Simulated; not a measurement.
## The antisite Mg_Si (site 2) in CaMg3Si4O12 (C2) at charge 0

Wanted: the geometry of Mg_Si (site 2) at charge 0 in CaMg3Si4O12 (C2), and the states that it brings. We take a cell of 80 host atoms with 1 Si taken out and 1 Mg put in.

Calculated with an electronic-structure code; plane-wave PAW DFT, PBEsol; relaxation and single points of a defect supercell.

### 1. Starting point

The cell holds 80 atoms: 4 Ca, 13 Mg, 15 Si and 48 O. Cell: a = 10.321 Å, b = 9.607 Å, c = 13.176 Å, α = 51.0°, β = 61.9°, γ = 82.7°. It derives from CaMg3Si4O12 (space group C2). Nearest the centre at fractional (0.444, 0.060, 0.647): Mg22 at 0.00 Å, O56 at 1.61 Å, O38 at 1.62 Å, O74 at 1.67 Å, O71 at 1.68 Å, Si26 at 3.08 Å, Si27 at 3.12 Å, Mg14 at 3.13 Å.

Known beforehand: the electronic dielectric constant, principal values (2.94, 2.96, 3.04), and the static one, principal values (7.02, 8.02, 8.51), from a response run on this crystal (DFPT, PBEsol) at that run's own cell.

The cell's shortest repeat is 9.6 Å.

### 2. Relaxation, PBEsol

Each atom starts 0.05 Å or so off its site in a random direction. Forces are taken at one point at (¼, ¼, ¼).

A first try with fixed occupations did not converge (60 cycles in all, 41 s). This run has a Fermi–Dirac width of 0.01 eV.

Input file q0.relax_smeared/input.yaml:

```yaml
crystal:
  lattice:
    - [-1.56522574, 8.88673613, 5.01060885]
    - [8.16220748, 0.0, 5.06687067]
    - [9.72743322, 8.88673613, 0.05626182]
  atoms:
    - { symbol: Ca, position: [0.40057932, 0.09942068, 0.40057932] }
    - { symbol: Ca, position: [0.40057932, 0.09942068, 0.90057932] }
    - { symbol: Ca, position: [0.90057932, 0.59942068, 0.40057932] }
    - { symbol: Ca, position: [0.90057932, 0.59942068, 0.90057932] }
    - { symbol: Mg, position: [0.20434025, 0.29565975, 0.20434025] }
    - { symbol: Mg, position: [0.20434025, 0.29565975, 0.70434025] }
    - { symbol: Mg, position: [0.70434025, 0.79565975, 0.20434025] }
    - { symbol: Mg, position: [0.70434025, 0.79565975, 0.70434025] }
    - { symbol: Mg, position: [0.04814516, 0.95185484, 0.04814516] }
    - { symbol: Mg, position: [0.04814516, 0.95185484, 0.54814516] }
    - { symbol: Mg, position: [0.54814516, 0.45185484, 0.04814516] }
    - { symbol: Mg, position: [0.54814516, 0.45185484, 0.54814516] }
    - { symbol: Mg, position: [0.37229638, 0.62770362, 0.37229638] }
    - { symbol: Mg, position: [0.37229638, 0.62770362, 0.87229638] }
    - { symbol: Mg, position: [0.87229638, 0.12770362, 0.37229638] }
    - { symbol: Mg, position: [0.87229638, 0.12770362, 0.87229638] }
    - { symbol: Si, position: [0.14703778, 0.34875196, 0.44414835] }
    - { symbol: Si, position: [0.14703778, 0.34875196, 0.94414835] }
    - { symbol: Si, position: [0.64703778, 0.84875196, 0.44414835] }
    - { symbol: Si, position: [0.64703778, 0.84875196, 0.94414835] }
    - { symbol: Si, position: [0.44414835, 0.06006191, 0.14703778] }
    - { symbol: Si, position: [0.44414835, 0.06006191, 0.64703778] }
    - { symbol: Si, position: [0.94414835, 0.56006191, 0.14703778] }
    - { symbol: Si, position: [0.94414835, 0.56006191, 0.64703778] }
    - { symbol: Si, position: [0.10340743, 0.90791398, 0.30247224] }
    - { symbol: Si, position: [0.10340743, 0.90791398, 0.80247224] }
    - { symbol: Si, position: [0.60340743, 0.40791398, 0.30247224] }
    - { symbol: Si, position: [0.60340743, 0.40791398, 0.80247224] }
    - { symbol: Si, position: [0.30247224, 0.68620635, 0.10340743] }
    - { symbol: Si, position: [0.30247224, 0.68620635, 0.60340743] }
    - { symbol: Si, position: [0.80247224, 0.18620635, 0.10340743] }
    - { symbol: Si, position: [0.80247224, 0.18620635, 0.60340743] }
    - { symbol: O, position: [0.18391684, 0.2127018, 0.4063647] }
    - { symbol: O, position: [0.18391684, 0.2127018, 0.9063647] }
    - { symbol: O, position: [0.68391684, 0.7127018, 0.4063647] }
    - { symbol: O, position: [0.68391684, 0.7127018, 0.9063647] }
    - { symbol: O, position: [0.4063647, 0.19701666, 0.18391684] }
    - { symbol: O, position: [0.4063647, 0.19701666, 0.68391684] }
    - { symbol: O, position: [0.9063647, 0.69701666, 0.18391684] }
    - { symbol: O, position: [0.9063647, 0.69701666, 0.68391684] }
    - { symbol: O, position: [0.06554872, 0.04019463, 0.3446763] }
    - { symbol: O, position: [0.06554872, 0.04019463, 0.8446763] }
    - { symbol: O, position: [0.56554872, 0.54019463, 0.3446763] }
    - { symbol: O, position: [0.56554872, 0.54019463, 0.8446763] }
    - { symbol: O, position: [0.3446763, 0.54958035, 0.06554872] }
    - { symbol: O, position: [0.3446763, 0.54958035, 0.56554872] }
    - { symbol: O, position: [0.8446763, 0.04958035, 0.06554872] }
    - { symbol: O, position: [0.8446763, 0.04958035, 0.56554872] }
    - { symbol: O, position: [0.23958827, 0.37304052, 0.00408905] }
    - { symbol: O, position: [0.23958827, 0.37304052, 0.50408905] }
    - { symbol: O, position: [0.73958827, 0.87304052, 0.00408905] }
    - { symbol: O, position: [0.73958827, 0.87304052, 0.50408905] }
    - { symbol: O, position: [0.00408905, 0.38328216, 0.23958827] }
    - { symbol: O, position: [0.00408905, 0.38328216, 0.73958827] }
    - { symbol: O, position: [0.50408905, 0.88328216, 0.23958827] }
    - { symbol: O, position: [0.50408905, 0.88328216, 0.73958827] }
    - { symbol: O, position: [0.01344268, 0.90595329, 0.23249688] }
    - { symbol: O, position: [0.01344268, 0.90595329, 0.73249688] }
    - { symbol: O, position: [0.51344268, 0.40595329, 0.23249688] }
    - { symbol: O, position: [0.51344268, 0.40595329, 0.73249688] }
    - { symbol: O, position: [0.23249688, 0.84810715, 0.01344268] }
    - { symbol: O, position: [0.23249688, 0.84810715, 0.51344268] }
    - { symbol: O, position: [0.73249688, 0.34810715, 0.01344268] }
    - { symbol: O, position: [0.73249688, 0.34810715, 0.51344268] }
    - { symbol: O, position: [0.45978569, 0.79368823, 0.05974129] }
    - { symbol: O, position: [0.45978569, 0.79368823, 0.55974129] }
    - { symbol: O, position: [0.95978569, 0.29368823, 0.05974129] }
    - { symbol: O, position: [0.95978569, 0.29368823, 0.55974129] }
    - { symbol: O, position: [0.05974129, 0.68678478, 0.45978569] }
    - { symbol: O, position: [0.05974129, 0.68678478, 0.95978569] }
    - { symbol: O, position: [0.55974129, 0.18678478, 0.45978569] }
    - { symbol: O, position: [0.55974129, 0.18678478, 0.95978569] }
    - { symbol: O, position: [0.28693546, 0.96796815, 0.1809872] }
    - { symbol: O, position: [0.28693546, 0.96796815, 0.6809872] }
    - { symbol: O, position: [0.78693546, 0.46796815, 0.1809872] }
    - { symbol: O, position: [0.78693546, 0.46796815, 0.6809872] }
    - { symbol: O, position: [0.1809872, 0.56410919, 0.28693546] }
    - { symbol: O, position: [0.1809872, 0.56410919, 0.78693546] }
    - { symbol: O, position: [0.6809872, 0.06410919, 0.28693546] }
    - { symbol: O, position: [0.6809872, 0.06410919, 0.78693546] }
  supercell: [1, 1, 1]
  defects: [{ substitution: { at: 21, symbol: Mg } }]
basis:
  ecutwfc: 420
  xc_grid: 2
hamiltonian:
  xc: pbesol
kpoints:
  mp_grid: { grid: [1, 1, 1], shift: [0.25, 0.25, 0.25] }
scf:
  occupations: { method: fermi_dirac, width: 0.01 }
  max_iter: 60
output:
  forces: true
  charged_corrections:
    epsilon: [[2.95, 0.0, 0.03], [0.0, 2.96, 0.0], [0.03, 0.0, 3.03]]
    static_epsilon: [[8.32, 0.0, -0.49], [0.0, 8.02, 0.0], [-0.49, 0.0, 7.21]]
relax:
  f_tol: 0.02
  max_steps: 80
  random_displacement: { amplitude: 0.05, seed: 2803 }
checkpoint:
  write: "../q0.relax_smeared.run"
  compress: false
  write_wavefunctions: true
  write_every: 100000
```

Started as:

```console
> dft run input.yaml --threads 4 --pin off --max-ram 7536MiB --backend cpu --events-out ev --progress --plain --runs-dir out
```

Numbers of over 12 decimals in the logs are rounded to 6 here.

The program printed:

```text
[... repeated set-up lines and file paths are left out, and long positions are rounded to six places ...]
Engine: dft, aarch64-unknown-linux-gnu
Pseudopotentials: kind: paw
Pseudopotential: Ca, paw, valence charge 10, recommended cutoff 420 eV (normal), Ca.paw
Pseudopotential: Mg, paw, valence charge 10, recommended cutoff 420 eV (normal), Mg.paw
Pseudopotential: Si, paw, valence charge 4, recommended cutoff 420 eV (normal), Si.paw
Pseudopotential: O, paw, valence charge 6, recommended cutoff 420 eV (normal), O.paw
Functional definition: PBEsol
  exchange = pbesol_x
  correlation = pbesol_c
Crystal: 80 atoms, lattice volume = 867.851 Å³
Basis set: ecut = 420 eV, 16945 PW (Γ), exchange–correlation on 144×144×180 points (8 copies of the dense FFT grid, shifted against one another)
Bands: 339, of which v1, the nominal top of the filled ones, is band 259 counted from 1 (258 counted from 0)
Symmetry: 1 space group operations
k-points: 1
Non-local potential: Ca, projectors of the file, l = 0: 3, l = 1: 2, l = 2: 2
Non-local potential: Mg, projectors of the file, l = 0: 3, l = 1: 2, l = 2: 1
Non-local potential: Si, projectors of the file, l = 0: 2, l = 1: 2, l = 2: 2
Non-local potential: O, projectors of the file, l = 0: 2, l = 1: 2, l = 2: 1
PAW form: soft (Blöchl's): semilocal exchange-correlation on the pseudo side does not see the compensation charge
PAW frozen core: Ca, regenerated for the run's functional, and the local potential with it (the file was generated under x = pbe(κ = 0.804, μ = 0.219515), c = pbe(β = 0.066725))
PAW frozen core: Mg, regenerated for the run's functional, and the local potential with it (the file was generated under x = pbe(κ = 0.804, μ = 0.219515), c = pbe(β = 0.066725))
PAW frozen core: Si, regenerated for the run's functional, and the local potential with it (the file was generated under x = pbe(κ = 0.804, μ = 0.219515), c = pbe(β = 0.066725))
PAW frozen core: O, regenerated for the run's functional, and the local potential with it (the file was generated under x = pbe(κ = 0.804, μ = 0.219515), c = pbe(β = 0.066725))
PAW one-centre angular grid: Ca, 110 points (default); XC on 64 Gauss nodes
PAW one-centre angular grid: Mg, 110 points (default); XC on 64 Gauss nodes
PAW one-centre angular grid: Si, 110 points (default); XC on 64 Gauss nodes
PAW one-centre angular grid: O, 110 points (default); XC on 64 Gauss nodes
Initial density: superposition of atomic densities (neutral atoms: chi_scale 0, normalization atom), corrected by the library's trained network
Initial wavefunctions: pseudopotential atomic-orbital guess
Functional: x = pbesol(κ = 0.804, μ = 0.123457), c = pbesol(β = 0.046)
SCF iter   1: F=—  HF=-68374.695269 eV  |F-HF|=—  |Δ(HF+E_count)|=         —  Δρ=3.16e-2  dr2=1.12e1  ethr=1.77e-3  ⟨swp⟩=7.0  Hψ=1600  notcnv=0  defer=57
preconditioner: auto → Resta (q_TF=auto, 2.503 Å⁻¹)  ε∞=3.5  [insulator: Δε(μ)=0.224 eV  Ē_g=15.945 eV  σ=0.010 eV  W_gap=1.00  n_scr=224 (ndim 8)  ℏωp=25.4 eV  f_vac=0.008  D(μ)=0.01/eV (n_scr^D=0)  ε∞_Penn≈3.5]
SCF iter   2: F=—  HF=-68373.737184 eV  |F-HF|=—  |Δ(HF+E_count)|=   9.58e-1  Δρ=2.80e-2  dr2=7.51e0  ethr=1.77e-3  ⟨swp⟩=2.0  Hψ=540  notcnv=0  defer=72
SCF iter   3: F=—  HF=-68373.362353 eV  |F-HF|=—  |Δ(HF+E_count)|=   3.75e-1  Δρ=1.95e-2  dr2=3.57e0  ethr=1.45e-3  ⟨swp⟩=1.0  Hψ=390  notcnv=0  defer=75
SCF iter   4: F=—  HF=-68373.229059 eV  |F-HF|=—  |Δ(HF+E_count)|=   1.33e-1  Δρ=1.31e-2  dr2=1.73e0  ethr=6.89e-4  ⟨swp⟩=1.0  Hψ=264  notcnv=0  defer=75
SCF iter   5: F=—  HF=-68373.131532 eV  |F-HF|=—  |Δ(HF+E_count)|=   9.75e-2  Δρ=1.10e-2  dr2=1.14e0  ethr=3.35e-4  ⟨swp⟩=2.0  Hψ=391  notcnv=0  defer=75
SCF iter   6: F=—  HF=-68373.159453 eV  |F-HF|=—  |Δ(HF+E_count)|=   2.79e-2  Δρ=1.62e-2  dr2=1.89e0  ethr=2.20e-4  ⟨swp⟩=1.0  Hψ=264  notcnv=0  defer=75
SCF iter   7: F=—  HF=-68373.117781 eV  |F-HF|=—  |Δ(HF+E_count)|=   4.17e-2  Δρ=9.47e-3  dr2=6.31e-1  ethr=2.20e-4  ⟨swp⟩=1.0  Hψ=264  notcnv=0  defer=75
SCF iter   8: F=—  HF=-68373.140251 eV  |F-HF|=—  |Δ(HF+E_count)|=   2.25e-2  Δρ=1.37e-2  dr2=9.89e-1  ethr=1.22e-4  ⟨swp⟩=1.0  Hψ=264  notcnv=0  defer=75
SCF iter   9: F=—  HF=-68373.114104 eV  |F-HF|=—  |Δ(HF+E_count)|=   2.61e-2  Δρ=1.14e-2  dr2=8.94e-1  ethr=1.22e-4  ⟨swp⟩=1.0  Hψ=264  notcnv=0  defer=75
SCF iter  10: F=—  HF=-68373.098788 eV  |F-HF|=—  |Δ(HF+E_count)|=   1.53e-2  Δρ=5.16e-3  dr2=1.67e-1  ethr=1.22e-4  ⟨swp⟩=1.0  Hψ=264  notcnv=0  defer=75
SCF iter  11: F=—  HF=-68373.096006 eV  |F-HF|=—  |Δ(HF+E_count)|=   2.78e-3  Δρ=3.14e-3  dr2=9.92e-2  ethr=3.23e-5  ⟨swp⟩=1.0  Hψ=390  notcnv=0  defer=75
SCF iter  12: F=—  HF=-68373.096124 eV  |F-HF|=—  |Δ(HF+E_count)|=   1.18e-4  Δρ=3.17e-3  dr2=6.11e-2  ethr=1.91e-5  ⟨swp⟩=1.0  Hψ=264  notcnv=0  defer=75
SCF iter  13: F=—  HF=-68373.094901 eV  |F-HF|=—  |Δ(HF+E_count)|=   1.22e-3  Δρ=9.64e-4  dr2=4.88e-3  ethr=1.18e-5  ⟨swp⟩=1.0  Hψ=264  notcnv=0  defer=75
SCF iter  14: F=—  HF=-68373.095068 eV  |F-HF|=—  |Δ(HF+E_count)|=   1.67e-4  Δρ=1.04e-3  dr2=1.28e-2  ethr=9.42e-7  ⟨swp⟩=1.0  Hψ=264  notcnv=0  defer=75
SCF iter  15: F=—  HF=-68373.095118 eV  |F-HF|=—  |Δ(HF+E_count)|=   5.07e-5  Δρ=1.27e-3  dr2=1.52e-2  ethr=9.42e-7  ⟨swp⟩=1.0  Hψ=264  notcnv=0  defer=75
[...]
SCF 1 converged in 22 iterations: F = -68373.094957 eV  dr2 = 4.44e-7
  greatest PAW one-centre occupation: 1.002 electrons in one spin orbital (limit 2), on the Mg atom at site 21 (counted from 0), in its partial waves of l = 1
relax step   1: F+E_penalty+E_count = -68373.09495732 eV  Δ(F+E_penalty+E_count) = +0.000e0 eV  max|allowed force component| = 1.019e1 eV/Å  Δτ_max = 0.0000 Å  (22 SCF iters, dr2 threshold 1.00e-5 eV, accepted)
[...]
relax step   2: F+E_penalty+E_count = -68376.46308310 eV  Δ(F+E_penalty+E_count) = -3.368e0 eV  max|allowed force component| = 5.273e0 eV/Å  Δτ_max = 0.1209 Å  (15 SCF iters, dr2 threshold 1.00e-4 eV, accepted)
relax step   3: F+E_penalty+E_count = -68378.50752898 eV  Δ(F+E_penalty+E_count) = -2.044e0 eV  max|allowed force component| = 1.085e0 eV/Å  Δτ_max = 0.1842 Å  (12 SCF iters, dr2 threshold 1.00e-4 eV, accepted)
relax step   4: F+E_penalty+E_count = -68378.79037950 eV  Δ(F+E_penalty+E_count) = -2.829e-1 eV  max|allowed force component| = 2.372e-1 eV/Å  Δτ_max = 0.2000 Å  (11 SCF iters, dr2 threshold 7.36e-5 eV, accepted)
relax step   5: F+E_penalty+E_count = -68378.88236542 eV  Δ(F+E_penalty+E_count) = -9.199e-2 eV  max|allowed force component| = 2.466e-1 eV/Å  Δτ_max = 0.2000 Å  (14 SCF iters, dr2 threshold 3.52e-6 eV, accepted)
relax step   6: F+E_penalty+E_count = -68378.90225328 eV  Δ(F+E_penalty+E_count) = -1.989e-2 eV  max|allowed force component| = 1.007e-1 eV/Å  Δτ_max = 0.0347 Å  (12 SCF iters, dr2 threshold 3.80e-6 eV, accepted)
relax step   7: F+E_penalty+E_count = -68378.86926013 eV  Δ(F+E_penalty+E_count) = +3.299e-2 eV  max|allowed force component| = 1.709e-1 eV/Å  Δτ_max = 0.1446 Å  (15 SCF iters, dr2 threshold 1.69e-6 eV, rejected (line search))
relax step   8: F+E_penalty+E_count = -68378.91867878 eV  Δ(F+E_penalty+E_count) = -1.643e-2 eV  max|allowed force component| = 5.252e-2 eV/Å  Δτ_max = 0.0703 Å  (16 SCF iters, accepted)
relax step   9: F+E_penalty+E_count = -68378.92263035 eV  Δ(F+E_penalty+E_count) = -3.952e-3 eV  max|allowed force component| = 9.136e-2 eV/Å  Δτ_max = 0.0437 Å  (15 SCF iters, dr2 threshold 4.60e-7 eV, accepted)
relax step  10: F+E_penalty+E_count = -68378.92480450 eV  Δ(F+E_penalty+E_count) = -2.174e-3 eV  max|allowed force component| = 3.582e-2 eV/Å  Δτ_max = 0.0117 Å  (11 SCF iters, dr2 threshold 2.27e-6 eV, accepted)
[...]
relax step  11: F+E_penalty+E_count = -68378.92502708 eV  Δ(F+E_penalty+E_count) = -2.226e-4 eV  max|allowed force component| = 1.340e-2 eV/Å  Δτ_max = 0.0042 Å  (13 SCF iters, accepted)
NSCF: frozen V_eff on 1 k-points
the band table was solved once a step of the walk had ended and its energy, with any forces and stress, was formed, with the checks that follow a solve (1330 applications of the Hamiltonian). They found nothing against the state; [...]
SCF converged after 13 iterations
Free energy (F): -68378.925027 eV
Harris-Foulkes:  -68378.925027 eV  (|F-HF|=1.38e-8)
Internal energy: -68378.907637 eV  (E = F + TS)
E sigma→0 (E₀):  -68378.916332 eV
Entropy (-TS):   -0.017390 eV (-0.217 meV/atom)
Fermi energy:    5.652573 eV
--- Per-component energies (eV) ---
  E_band       = -5113.447133
  E_kinetic    = 11320.481949
  E_local      = -41308.083980  (includes V_loc(G=0)·N_el)
  E_nonlocal   = 4188.925400
  E_hartree    = 14750.549551
  E_xc         = -5292.252889
  E_vxc        = -6433.446800  (∫ρ·V_xc dr)
  E_paw        = -21825.371692  (= ΣΔE_a)
  E_vpaw       = -2382.544292  (= ΣTr[D̂ρ^β])
  E_aug_tail   = 0.120871  (compensation charges beyond the density's cutoff)
  E_ewald      = -30216.684463
  E_core_change = 3.407616  (= ΣΔE_core)
  E_smearing   = -0.017390  (= −TS)
  E_closure    = 0.000000  (closes the sum)
  Σ components = -68378.925027   (vs F -68378.925027, Δ=0.00e0)
--- Forces (eV/Å), atoms counted from 1 ---
  atom   1  Ca     0.00533051     0.00888649     0.01267450
  atom   2  Ca     0.00027731    -0.00360712     0.00429445
  [... 9 atoms left out ...]
  atom  12  Mg    -0.00079082     0.00039972     0.00000821
  [... 1 atom left out ...]
  atom  14  Mg    -0.00045884    -0.00083656    -0.00185870
  [... 7 atoms left out ...]
  atom  22  Mg    -0.00796058     0.00257576    -0.00514529
  [... 3 atoms left out ...]
  atom  26  Si     0.00044905     0.00009636    -0.00667039
  atom  27  Si    -0.00773540    -0.00664656    -0.00576251
  [... 10 atoms left out ...]
  atom  38  O      0.00673846     0.00222321    -0.00015821
  [... 17 atoms left out ...]
  atom  56  O     -0.00219544     0.00298866     0.00065610
  [... 7 atoms left out ...]
  atom  64  O     -0.00031458    -0.00144861     0.00248261
  [... 6 atoms left out ...]
  atom  71  O     -0.00497869     0.00235468     0.00138066
  [... 2 atoms left out ...]
  atom  74  O     -0.00503683    -0.00273170    -0.00169618
  [... 6 atoms left out ...]
  max |Σ_I F_I| component: 1.35e-5 eV/Å
--- Band table (eV) ---
  k-point 0: bands = ["-66.9138", "-66.8758", "-66.6869", "-66.6313", [... 331 left out ...] "16.9062", "16.9774", "17.0186", "17.0633"]
--- Relaxed structure (11 steps of the walk, 10 accepted, 0 SCFs on fresh bases) ---
  F+E_penalty+E_count = -68378.92502708 eV   max|allowed force component| = 1.340e-2 eV/Å
  atoms:
    - { symbol: Ca, position: [0.393582, 0.097172, 0.408298] }
    - { symbol: Ca, position: [0.401451, 0.103352, 0.897631] }
    [... 9 atoms left out ...]
    - { symbol: Mg, position: [0.546234, 0.458253, 0.548315] }
    [... 1 atom left out ...]
    - { symbol: Mg, position: [0.365121, 0.615316, 0.883509] }
    [... 7 atoms left out ...]
    - { symbol: Mg, position: [0.469022, 0.076709, 0.628887] }
    [... 3 atoms left out ...]
    - { symbol: Si, position: [0.116294, 0.914231, 0.789964] }
    - { symbol: Si, position: [0.627152, 0.416781, 0.285645] }
    [... 10 atoms left out ...]
    - { symbol: O, position: [0.401600, 0.217899, 0.689001] }
    [... 17 atoms left out ...]
    - { symbol: O, position: [0.506091, 0.849225, 0.759868] }
    [... 7 atoms left out ...]
    - { symbol: O, position: [0.727632, 0.344595, 0.522175] }
    [... 6 atoms left out ...]
    - { symbol: O, position: [0.631298, 0.210336, 0.418311] }
    [... 2 atoms left out ...]
    - { symbol: O, position: [0.289643, 0.979076, 0.657956] }
    [... 6 atoms left out ...]
```

Wall time 3 min (4 threads of Arm Neoverse V2, shared host); peak memory 2 GiB.

The steps of the relaxation:

| step | energy less that of the first step (eV) | largest force component (eV/Å) |
| --- | --- | --- |
| 1 | 0.0000 | 10.1906 |
| 2 | -3.3681 | 5.2732 |
| 3 | -5.4126 | 1.0850 |
| 4 | -5.6954 | 0.2372 |
| 5 | -5.7874 | 0.2466 |
| 6 | -5.8073 | 0.1007 |
| 7 | -5.7743 | 0.1709 |
| 8 | -5.8237 | 0.0525 |
| 9 | -5.8277 | 0.0914 |
| 10 | -5.8298 | 0.0358 |
| 11 | -5.8301 | 0.0134 |

Relaxation step 7 was tried and not accepted.

The atoms that moved most (Å, from the sites as typed, ahead of the random displacement, the mean shift of all atoms taken out):

| atom | dx | dy | dz | length |
| --- | --- | --- | --- | --- |
| O71 | -0.317 | 0.268 | 0.479 | 0.634 |
| O75 | -0.037 | -0.236 | 0.329 | 0.407 |
| Mg15 | 0.210 | -0.160 | -0.114 | 0.288 |
| O56 | -0.078 | 0.199 | -0.158 | 0.265 |
| O38 | 0.233 | 0.003 | 0.086 | 0.249 |
| O74 | -0.131 | -0.180 | 0.072 | 0.234 |
| Mg22 | -0.073 | 0.060 | 0.212 | 0.232 |
| O70 | -0.081 | 0.118 | 0.173 | 0.224 |

The largest force component ends at 0.0134 eV/Å, within the tolerance of 0.02 eV/Å. The energy fell by 5.83 eV, counted from the randomly displaced start.

Neighbours of Mg22 at the end:

| atom | distance (Å) |
| --- | --- |
| O38 | 1.883 |
| O56 | 1.887 |
| O74 | 1.943 |
| O71 | 1.959 |
| O64 | 3.063 |
| Si27 | 3.097 |
| Si26 | 3.193 |
| Mg12 | 3.201 |
| Ca1 | 3.235 |

(Part 1 of 2 ends here.)

[Logs are printed without paths, hosts, clocks, repeated set-up lines and the standing remarks that a program may print on its own settings, such as how far it seeks lower states.]

[Hosts, paths, dates, database ids (printed as entryN), source tags and the programs' standing remarks are cut or masked in the printed files.]

[A defect's name tells the site on which it was built; relaxed atoms can leave that site.]

[For some hosts the program warned that the k-mesh of the response run may be too coarse for force constants and the static dielectric constant; such warnings are not shown here.]
